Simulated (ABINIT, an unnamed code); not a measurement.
Two runs on Ca2Pb (Fm-3m).

```
Ca Pb
1.0
     0.00000    3.80157    3.80157
     3.80157    0.00000    3.80157
     3.80157    3.80157    0.00000
Ca Pb
2 1
Direct
  0.75000 0.75000 0.75000
  0.25000 0.25000 0.25000
  0.00000 0.00000 0.00000
```

The cell and positions are those that the Materials Project relaxed with its own functionals (PBE, PBE+U or r2SCAN), kept fixed. Spin-orbit coupling is left out unless a run names it.

The first (ABINIT, G0W0 on LDA, norm-conserving files, 2×2×2 mesh, 89 bands, screening to 114.3 eV, Godby-Needs plasmon pole) moved the gap on the mesh from 0.67 eV to 1.21 eV.

**Question.** What gap does the second give (unnamed code, G0W0 on LDA, PAW, 2×2×2 mesh, 89 bands, screening to 114.29 eV, contour deformation)?

0.67 eV, that is −0.54 eV from the first. The starting gaps already differ by −0.13 eV, and the corrections by −0.41 eV.

The 2×2×2 mesh is coarse for this cell (its supercell is 11 Å along the shortest edge). The RPA ε∞ on it, from the LDA start, is 78.45; such meshes misread the long-range screening, most where the gap is narrow.

Where an edge is built on 6p states of lead, bismuth or thallium, scalar-relativistic gaps usually stand too wide, by a few tenths to over one eV.

Measured cost of this study's runs, whether or not they are used above (LDA, Ca2Pb, 3 atoms), all on 1 thread of Arm Neoverse V1, shared host:

| program | run | k-mesh | cutoff | bands | empty bands | screening cutoff | frequencies | wall time |
| --- | --- | --- | --- | --- | --- | --- | --- | --- |
| unnamed code | G0W0 | 2×2×2 | 420 eV | – | 72 | 114.3 eV | contour deformation | 5.3 s |

Each time is that of one step. Some steps read the files of earlier runs, which need not all be listed here.

[Paths, hosts, dates, memory and timing lines, banners, echoed tables and standing remarks are left out of the program output.]

[Logs are printed without paths, hosts, clocks, repeated set-up lines and the standing remarks that a program may print on its own settings, such as how far it seeks lower states.]

[Runs of the session that timed out or met a known fault of the program may be left out.]

[Hosts, paths, dates, database ids (printed as entryN), source tags and the programs' standing remarks are cut or masked in the printed files.]

[G0W0 gaps are taken among the corrected bands and points alone; a level outside them can change the order at an edge.]

[Where the unnamed code stands beside ABINIT at settings called matched, ABINIT's density can come from a denser mesh and the files from another edition; pairs whose starting gaps differed by over 0.03 eV were left out, so agreement reads better than it is.]
